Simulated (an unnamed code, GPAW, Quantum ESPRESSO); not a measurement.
# Monolayer T-VSe2: surface electronic structure, part 6 of 8

Aim: the bands that angle-resolved photoemission would see on monolayer T-VSe2, and the vacuum level. The plain 1×1 cell leaves out the charge-density wave that the real sheet forms.

unnamed code, Quantum ESPRESSO 7.5 and GPAW 26.7.0; DFT, PBEsol, plane-wave PAW, default files, scalar-relativistic (the session's first sound run).

So far, work function, upper face (eV): step 2 (relaxation, PBEsol) 5.11; step 3 (layer-resolved bands, DOS and potential, PBEsol) 5.08; step 4 (with LDA) 5.35; step 5 (with spin–orbit coupling, PBEsol spin-orbit) 5.08; step 7 (Quantum ESPRESSO: planar potential) 5.08.

### 9. Quantum ESPRESSO: bands

Level of this step: DFT, PBEsol, plane waves, ultrasoft GBRV pseudopotentials, scalar-relativistic (Quantum ESPRESSO).

The bands are solved at chosen points on the fixed potential, and their plane-wave coefficients give each state's share by layer.

bands.in reads:

```
&control
  calculation = 'bands'
  prefix = 'pes'
  outdir = './tmp'
  pseudo_dir = './pp'
  verbosity = 'high'
/
&system
  ibrav = 0
  nat = 3
  ntyp = 2
  ecutwfc = 40.0
  ecutrho = 200.0
  occupations = 'smearing'
  nbnd = 21
  smearing = 'fd'
  degauss = 0.00147
  nspin = 2
  starting_magnetization(2) = 0.154
/
&electrons
  conv_thr = 3e-09
  mixing_beta = 0.3
  electron_maxstep = 120
  mixing_mode = 'local-TF'
  diago_full_acc = .true.
/
ATOMIC_SPECIES
Se 78.9710 se_pbesol_v1.uspp.F.UPF
V 50.9415 v_pbesol_v1.4.uspp.F.UPF
CELL_PARAMETERS angstrom
 3.355000000 0.000000000 0.000000000
 -1.677500000 2.905515230 0.000000000
 0.000000000 0.000000000 18.067000000
ATOMIC_POSITIONS crystal
Se 0.333333333 0.666666667 0.585310963
V 0.000000000 0.000000000 0.500000000
Se 0.666666667 0.333333333 0.414689037
K_POINTS crystal
48
 0.33333333 0.33333333 0.00000000 1
 0.31666667 0.31666667 0.00000000 1
 0.30000000 0.30000000 0.00000000 1
 0.28333333 0.28333333 0.00000000 1
 0.26666667 0.26666667 0.00000000 1
 0.25000000 0.25000000 0.00000000 1
 ! [... 40 more points ...]
 0.36666667 0.26666667 0.00000000 1
 0.35000000 0.30000000 0.00000000 1
```

Run with:

```bash
OMP_NUM_THREADS=1 mpirun -n 4 pw.x -nk 4 -in bands.in > bands.out
```

Log:

```text
[banner, memory and clock lines left out]
Program PWSCF v.7.5 starts

          URL

     Atomic positions and unit cell read from directory:
     ./tmp/pes.save/

     Message from routine setup:
     using ibrav=0 with symmetry is DISCOURAGED, use correct ibrav instead

     G-vector sticks info

     bravais-lattice index     =            0
     lattice parameter (alat)  =       6.3400  a.u.
     unit-cell volume          =    1188.4976 (a.u.)^3
     number of atoms/cell      =            3
     number of atomic types    =            2
     number of electrons       =        25.00
     number of Kohn-Sham states=           21
     kinetic-energy cutoff     =      40.0000  Ry
     charge density cutoff     =     200.0000  Ry
     Exchange-correlation= SLA  PW   PSX  PSC
                           (   1   4  10   8   0   0   0)

     celldm(1)=   6.340031  celldm(2)=   0.000000  celldm(3)=   0.000000
     celldm(4)=   0.000000  celldm(5)=   0.000000  celldm(6)=   0.000000

     crystal axes: (cart. coord. in units of alat)
               a(1) = (   1.000000   0.000000   0.000000 )
               a(2) = (  -0.500000   0.866025   0.000000 )
               a(3) = (   0.000000   0.000000   5.385097 )

     reciprocal axes: (cart. coord. in units 2 pi/alat)
               b(1) = (  1.000000  0.577350 -0.000000 )
               b(2) = (  0.000000  1.154701  0.000000 )
               b(3) = (  0.000000 -0.000000  0.185698 )

     PseudoPot. # 1 for Se read from file:
     ./pp/se_pbesol_v1.uspp.F.UPF
     Pseudo is Ultrasoft + core correction, Zval =  6.0
     Generated by new atomic code, or converted to UPF format
     Using radial grid of  877 points,  6 beta functions with:
                l(1) =   0
                l(2) =   0
                l(3) =   1
                l(4) =   1
                l(5) =   2
                l(6) =   2
     Q(r) pseudized with  8 coefficients,  rinner =    1.300   1.300   1.300
                                                       1.300   1.300

     PseudoPot. # 2 for V  read from file:
     ./pp/v_pbesol_v1.4.uspp.F.UPF
     Pseudo is Ultrasoft + core correction, Zval = 13.0
     Generated by new atomic code, or converted to UPF format
     Using radial grid of  853 points,  6 beta functions with:
                l(1) =   0
                l(2) =   0
                l(3) =   1
                l(4) =   1
                l(5) =   2
                l(6) =   2
     Q(r) pseudized with  8 coefficients,  rinner =    1.100   1.100   1.100
                                                       1.100   1.100

     atomic species   valence    mass     pseudopotential
     Se                6.00    78.97100     Se( 1.00)
     V                13.00    50.94150     V ( 1.00)

     Starting magnetic structure
     atomic species   magnetization
     Se              0.000
     V               0.154

     12 Sym. Ops., with inversion, found

                                    s                        frac. trans.

      isym =  1     identity

 cryst.   s( 1) = (     1          0          0      )
                  (     0          1          0      )
                  (     0          0          1      )

 cart.    s( 1) = (  1.0000000 -0.0000000  0.0000000 )
                  (  0.0000000  1.0000000  0.0000000 )
                  (  0.0000000  0.0000000  1.0000000 )

      isym =  2     180 deg rotation - cart. axis [1,0,0]

 cryst.   s( 2) = (     1          0          0      )
                  (    -1         -1          0      )
                  (     0          0         -1      )

 cart.    s( 2) = (  1.0000000 -0.0000000  0.0000000 )
                  (  0.0000000 -1.0000000  0.0000000 )
                  (  0.0000000  0.0000000 -1.0000000 )

      isym =  3     120 deg rotation - cryst. axis [0,0,1]

 cryst.   s( 3) = (     0          1          0      )
                  (    -1         -1          0      )
                  (     0          0          1      )

 cart.    s( 3) = ( -0.5000000 -0.8660254  0.0000000 )
                  (  0.8660254 -0.5000000  0.0000000 )
                  (  0.0000000  0.0000000  1.0000000 )

      isym =  4     120 deg rotation - cryst. axis [0,0,-1]

 cryst.   s( 4) = (    -1         -1          0      )
                  (     1          0          0      )
                  (     0          0          1      )

 cart.    s( 4) = ( -0.5000000  0.8660254  0.0000000 )
                  ( -0.8660254 -0.5000000  0.0000000 )
                  (  0.0000000  0.0000000  1.0000000 )

      isym =  5     180 deg rotation - cryst. axis [0,1,0]

 cryst.   s( 5) = (    -1         -1          0      )
[...]
cart.    s( 5) = ( -0.5000000 -0.8660254  0.0000000 )
[...]
isym =  6     180 deg rotation - cryst. axis [1,1,0]

 cryst.   s( 6) = (     0          1          0      )
[...]
cart.    s( 6) = ( -0.5000000  0.8660254  0.0000000 )
[...]
isym =  7     inversion

 cryst.   s( 7) = (    -1          0          0      )
[...]
cart.    s( 7) = ( -1.0000000  0.0000000  0.0000000 )
[...]
isym =  8     inv. 180 deg rotation - cart. axis [1,0,0]

 cryst.   s( 8) = (    -1          0          0      )
[...]
cart.    s( 8) = ( -1.0000000  0.0000000  0.0000000 )
[...]
isym =  9     inv. 120 deg rotation - cryst. axis [0,0,1]

 cryst.   s( 9) = (     0         -1          0      )
[...]
cart.    s( 9) = (  0.5000000  0.8660254  0.0000000 )
[...]
isym = 10     inv. 120 deg rotation - cryst. axis [0,0,-1]

 cryst.   s(10) = (     1          1          0      )
[...]
cart.    s(10) = (  0.5000000 -0.8660254  0.0000000 )
[...]
isym = 11     inv. 180 deg rotation - cryst. axis [0,1,0]

 cryst.   s(11) = (     1          1          0      )
                  (     0         -1          0      )
                  (     0          0          1      )

 cart.    s(11) = (  0.5000000  0.8660254  0.0000000 )
                  (  0.8660254 -0.5000000  0.0000000 )
                  (  0.0000000  0.0000000  1.0000000 )

      isym = 12     inv. 180 deg rotation - cryst. axis [1,1,0]

 cryst.   s(12) = (     0         -1          0      )
                  (    -1          0          0      )
                  (     0          0          1      )

 cart.    s(12) = (  0.5000000 -0.8660254  0.0000000 )
                  ( -0.8660254 -0.5000000  0.0000000 )
                  (  0.0000000  0.0000000  1.0000000 )

   Cartesian axes

     site n.     atom                  positions (alat units)
[...]
k(   45) = (   0.4000000   0.2000000   0.0000000), wk =   0.0208333
        k(   46) = (   0.3833333   0.2333333   0.0000000), wk =   0.0208333
        k(   47) = (   0.3666667   0.2666667   0.0000000), wk =   0.0208333
        k(   48) = (   0.3500000   0.3000000   0.0000000), wk =   0.0208333

     Dense  grid:    56859 G-vectors     FFT dimensions: (  30,  30, 160)

     Smooth grid:    40619 G-vectors     FFT dimensions: (  25,  25, 144)

     Generating pointlists ...
     new r_m :   0.3044 (alat units)  1.9296 (a.u.) for type    1
     new r_m :   0.3044 (alat units)  1.9296 (a.u.) for type    2

     The potential is recalculated from file :
     ./tmp/pes.save/charge-density

     negative rho (up, down):  7.896E-04 1.488E-03
     Starting wfcs are   18 randomized atomic wfcs +    3 random wfcs

     Band Structure Calculation
     Davidson diagonalization with overlap

     Computing kpt #:     1  of    24 on this pool

     Computing kpt #:     2  of    24 on this pool

     Computing kpt #:     3  of    24 on this pool

     Computing kpt #:     4  of    24 on this pool

     Computing kpt #:     5  of    24 on this pool

     Computing kpt #:     6  of    24 on this pool

     Computing kpt #:     7  of    24 on this pool

     Computing kpt #:     8  of    24 on this pool

     Computing kpt #:     9  of    24 on this pool

     Computing kpt #:    10  of    24 on this pool

     Computing kpt #:    11  of    24 on this pool

     Computing kpt #:    12  of    24 on this pool

     Computing kpt #:    13  of    24 on this pool

     Computing kpt #:    14  of    24 on this pool

     Computing kpt #:    15  of    24 on this pool

     Computing kpt #:    16  of    24 on this pool

     Computing kpt #:    17  of    24 on this pool

     Computing kpt #:    18  of    24 on this pool

     Computing kpt #:    19  of    24 on this pool

     Computing kpt #:    20  of    24 on this pool

     Computing kpt #:    21  of    24 on this pool

     Computing kpt #:    22  of    24 on this pool

     Computing kpt #:    23  of    24 on this pool

     Computing kpt #:    24  of    24 on this pool

     ethr =  1.20E-11,  avg # of iterations = 72.7

     End of band structure calculation

 ------ SPIN UP ------------

          k = 0.3333 0.5774 0.0000 (  5034 PWs)   bands (ev):

   -65.1842 -39.2059 -39.2059 -39.0752 -12.7235 -12.7235  -5.0363  -5.0062
    -5.0062  -3.6594  -3.1095  -3.1095  -0.0518   0.1842   0.1842   1.9419
     1.9419   6.0482   6.9554   6.9554   8.2923

          k = 0.3167 0.5485 0.0000 (  5038 PWs)   bands (ev):

   -65.1843 -39.2099 -39.2015 -39.0753 -12.7368 -12.7262  -5.2053  -5.0270
    -4.7852  -3.6512  -3.1196  -3.0891  -0.0639   0.1668   0.2097   1.7919
     2.1002   6.0582   6.8409   7.0167   8.3899

          k = 0.3000 0.5196 0.0000 (  5054 PWs)   bands (ev):

   -65.1844 -39.2130 -39.1970 -39.0755 -12.7746 -12.7397  -5.3254  -5.0498
    -4.5413  -3.6269  -3.1591  -3.0238  -0.0881   0.1534   0.2365   1.6544
     2.2586   6.0979   6.6429   7.1060   8.6194

          k = 0.2833 0.4907 0.0000 (  5054 PWs)   bands (ev):

   -65.1846 -39.2150 -39.1925 -39.0759 -12.8389 -12.7650  -5.3785  -5.0656
    -4.2931  -3.5851  -3.2309  -2.9192  -0.1190   0.1454   0.2573   1.5401
     2.3990   6.1732   6.4430   7.1990   8.3698

          k = 0.2667 0.4619 0.0000 (  5068 PWs)   bands (ev):

   -65.1848 -39.2159 -39.1880 -39.0765 -12.9298 -12.8029  -5.3635  -5.0666
    -4.0485  -3.5230  -3.3320  -2.7833  -0.1633   0.1426   0.2787   1.4555
     2.5046   6.2805   6.2835   7.2523   8.0194

          k = 0.2500 0.4330 0.0000 (  5064 PWs)   bands (ev):

   -65.1852 -39.2155 -39.1836 -39.0773 -13.0453 -12.8529  -5.2821  -5.0473
    -3.8278  -3.4441  -3.4383  -2.6241  -0.2281   0.1441   0.3104   1.4022
     2.5623   6.1798   6.4003   7.1902   7.7922

          k = 0.2333 0.4041 0.0000 (  5060 PWs)   bands (ev):

   -65.1856 -39.2138 -39.1793 -39.0783 -13.1815 -12.9142  -5.1393  -5.0045
    -3.7449  -3.4530  -3.3296  -2.4489  -0.3119   0.1485   0.3547   1.3794
     2.5671   6.1252   6.4557   7.0703   7.6304

          k = 0.2167 0.3753 0.0000 (  5062 PWs)   bands (ev):

   -65.1861 -39.2110 -39.1752 -39.0794 -13.3335 -12.9852  -4.9438  -4.9371
    -3.8678  -3.2875  -3.1970  -2.2643  -0.4051   0.1548   0.4036   1.3881
     2.5230   6.0905   6.3152   7.1062   7.4217

          k = 0.2000 0.3464 0.0000 (  5052 PWs)   bands (ev):

[...]
2.4416   6.0320   6.0521   7.0489   7.4114

          k = 0.1833 0.3175 0.0000 (  5081 PWs)   bands (ev):

[...]
2.3371   5.7673   5.9182   6.7859   7.5348

          k = 0.1667 0.2887 0.0000 (  5075 PWs)   bands (ev):

[...]
2.2234   5.4915   5.7526   6.5156   7.4922

          k = 0.1500 0.2598 0.0000 (  5087 PWs)   bands (ev):

[...]
2.1132   5.2340   5.5592   6.2605   7.4342

          k = 0.1333 0.2309 0.0000 (  5093 PWs)   bands (ev):

[...]
2.0202   4.9984   5.3601   6.0257   7.3383

          k = 0.1167 0.2021 0.0000 (  5097 PWs)   bands (ev):

[...]
2.1769   4.7860   5.1695   5.8125   7.2131

          k = 0.1000 0.1732 0.0000 (  5097 PWs)   bands (ev):

[...]
2.3645   4.5971   4.9957   5.6210   7.0742

          k = 0.0833 0.1443 0.0000 (  5093 PWs)   bands (ev):

[...]
2.5369   4.4315   4.8435   5.4512   6.9305

[...]
------ SPIN DOWN ----------

[...]
k = 0.4667 0.3464 0.0000 (  5080 PWs)   bands (ev):

[...]
3.0105   5.4591   5.5144   6.9490   7.6088

          k = 0.4500 0.3753 0.0000 (  5072 PWs)   bands (ev):

[...]
2.9816   5.6207   5.7155   7.3068   7.7830

          k = 0.4333 0.4041 0.0000 (  5070 PWs)   bands (ev):

[...]
2.9379   5.7918   5.9295   7.7468   7.9041

          k = 0.4167 0.4330 0.0000 (  5056 PWs)   bands (ev):

[...]
2.8767   5.9448   6.1528   7.7576   8.1730

          k = 0.4000 0.4619 0.0000 (  5038 PWs)   bands (ev):

   -64.4361 -38.5131 -38.4758 -38.2852 -12.8558 -12.8116  -5.6994  -4.9949
    -3.7589  -3.3974  -3.0174  -2.7805   0.2545   0.8623   1.0395   2.0200
     2.7953   6.0652   6.3865   7.5130   8.4931

          k = 0.3833 0.4907 0.0000 (  5046 PWs)   bands (ev):

   -64.4359 -38.5096 -38.4813 -38.2849 -12.8164 -12.7908  -5.5338  -4.9530
    -4.0713  -3.4932  -3.0313  -2.8576   0.3986   0.8776   0.9734   1.9922
     2.6919   6.1467   6.6272   7.2980   8.7056

          k = 0.3667 0.5196 0.0000 (  5030 PWs)   bands (ev):

   -64.4358 -38.5057 -38.4869 -38.2846 -12.7828 -12.7726  -5.3471  -4.9220
    -4.3887  -3.5707  -3.0125  -2.9243   0.5318   0.8724   0.9044   2.0344
     2.5673   6.1878   6.8610   7.1552   8.6574

          k = 0.3500 0.5485 0.0000 (  5038 PWs)   bands (ev):

   -64.4357 -38.5015 -38.4922 -38.2844 -12.7599 -12.7591  -5.1413  -4.9081
    -4.6768  -3.6211  -2.9919  -2.9693   0.6490   0.8396   0.8496   2.1348
     2.4254   6.1958   7.0488   7.0957   8.4217

     XML data file, pseudopotentials, collected wavefunctions

```

Hardware: 4 MPI ranks of Intel Xeon at 2.70GHz, shared host.

A(k,E), total, spin up over k along the path and E. Zero: Fermi level.

Values in eV⁻¹, 12 rows by 16 columns, each cell a mean:
```
2.1 0.6 0.4 1.9 1.9 0.8 0.1 0.4 1.1 1.0 1.2 0.6 0.2 1.1 1.5 1.9
0.2 1.0 1.1 0.5 0.2 0.2 0.2 0.2 0.5 0.4 0.1 0.1 0.1 0.1 0.2 0.2
3.3 2.8 2.3 2.1 2.1 2.1 2.1 2.1 1.9 1.9 2.2 2.0 2.0 2.2 2.4 3.1
0.2 0.5 1.1 1.2 1.2 1.8 3.0 2.4 1.2 0.9 0.3 0.2 0.3 1.1 1.1 0.3
0.0 0.1 0.2 1.0 1.7 2.3 0.3 1.2 2.5 2.4 2.1 2.1 2.1 0.3 0.1 0.0
0.1 0.8 1.1 1.6 1.9 0.8 1.4 1.1 1.4 1.1 1.2 1.2 1.3 2.1 0.7 0.1
3.1 2.4 2.2 1.1 1.1 1.7 2.0 1.9 0.9 1.0 0.9 1.4 2.0 2.3 2.9 3.1
0.6 1.1 1.3 1.7 1.1 0.2 0.0 0.1 0.7 1.2 1.5 0.9 0.3 0.2 0.9 0.7
2.8 2.0 2.0 1.2 1.1 0.6 0.1 0.3 1.1 1.2 1.5 1.2 1.0 1.1 1.1 2.9
0.1 0.2 0.1 0.0 0.1 0.6 0.9 0.9 0.2 0.0 0.2 1.1 0.9 1.0 1.0 0.2
0.0 0.0 0.0 0.0 0.0 0.0 0.0 0.0 0.0 0.0 0.0 0.0 0.2 0.1 0.0 0.0
0.0 0.0 0.0 0.0 0.0 0.0 0.0 0.0 0.0 0.0 0.0 0.0 0.0 0.0 0.0 0.0
```
Columns: k along the path (Å⁻¹) from 0 to 2.95; rows upwards: E (eV) from -7.7 to 2.75.

Peaks of A(k,E) at the labelled points: for each region the eleven nearest the zero at most, each over 6 % of that point's highest, and the highest may be left out; weight and spread sum the levels within three half widths or 0.3 eV, so near peaks share levels. Peaks of the spectral function, the first 40 of 81 rows:

```csv
point,weight on,E (eV),A (1/eV),weight near the peak,rms spread of levels (eV)
K,total,-4.64,22.04,6,0.051
K,total,-4.56,23.08,6,0.051
K,total,-3.28,12.39,2,0.011
K,total,-2.74,14.64,4,0.063
K,total,-2.62,14.61,4,0.063
K,total,0.32,6.936,3,0.111
K,total,0.54,12.74,3,0.111
K,total,1.08,8.97,3,0.05
K,total,1.18,14.06,3,0.05
K,total,2.3,12.8,2,0
K,total,2.64,13.05,2,0
K,top,-4.64,5.973,1.654,0.051
K,top,-4.56,6.419,1.654,0.051
K,top,-3.28,4.577,0.744,0.011
K,top,-2.74,3.73,1.024,0.063
K,top,-2.62,3.778,1.024,0.063
K,top,0.54,1.486,0.266,0.072
K,top,1.18,1.469,0.25,0.033
K,top,2.3,2.333,0.366,0
K,top,2.64,2.264,0.347,0
K,middle,-4.64,2.869,0.74,0.049
K,middle,-4.56,2.796,0.74,0.049
K,middle,-2.74,3.852,1.035,0.063
K,middle,-2.62,3.673,1.035,0.063
K,middle,0.32,4.024,1.719,0.112
K,middle,0.54,7.235,1.719,0.112
K,middle,1.08,5.207,1.745,0.05
K,middle,1.18,8.165,1.745,0.05
K,middle,2.3,4.989,0.778,0
K,middle,2.64,5.291,0.811,0
Γ,total,-2.54,13.26,4,0.124
Γ,total,-2.28,13.17,4,0.124
Γ,total,-1.92,12.68,2,0.001
Γ,total,-0.48,12.79,3,0.12
Γ,total,-0.22,7.133,3,0.12
Γ,total,0.22,13.34,3,0.111
Γ,total,0.46,7.563,3,0.111
Γ,total,0.78,21.06,4,0.023
Γ,top,-2.54,1.769,0.559,0.124
Γ,top,-2.28,1.981,0.559,0.124
```

Levels are drawn here with a half width of 0.05 eV, so heights of A(k,E) don't compare between steps with other widths.

[end of part 6 of 8]

[Logs are printed without paths, hosts, clocks, repeated set-up lines and the standing remarks that a program may print on its own settings, such as how far it seeks lower states.]

[Hosts, paths, dates, database ids (printed as entryN), source tags and the programs' standing remarks are cut or masked in the printed files.]

[Maps of the electrostatic potential energy from the unnamed code leave out the sawtooth potential of an applied field or a dipole correction, so their vacuum need not be flat; work functions include it.]
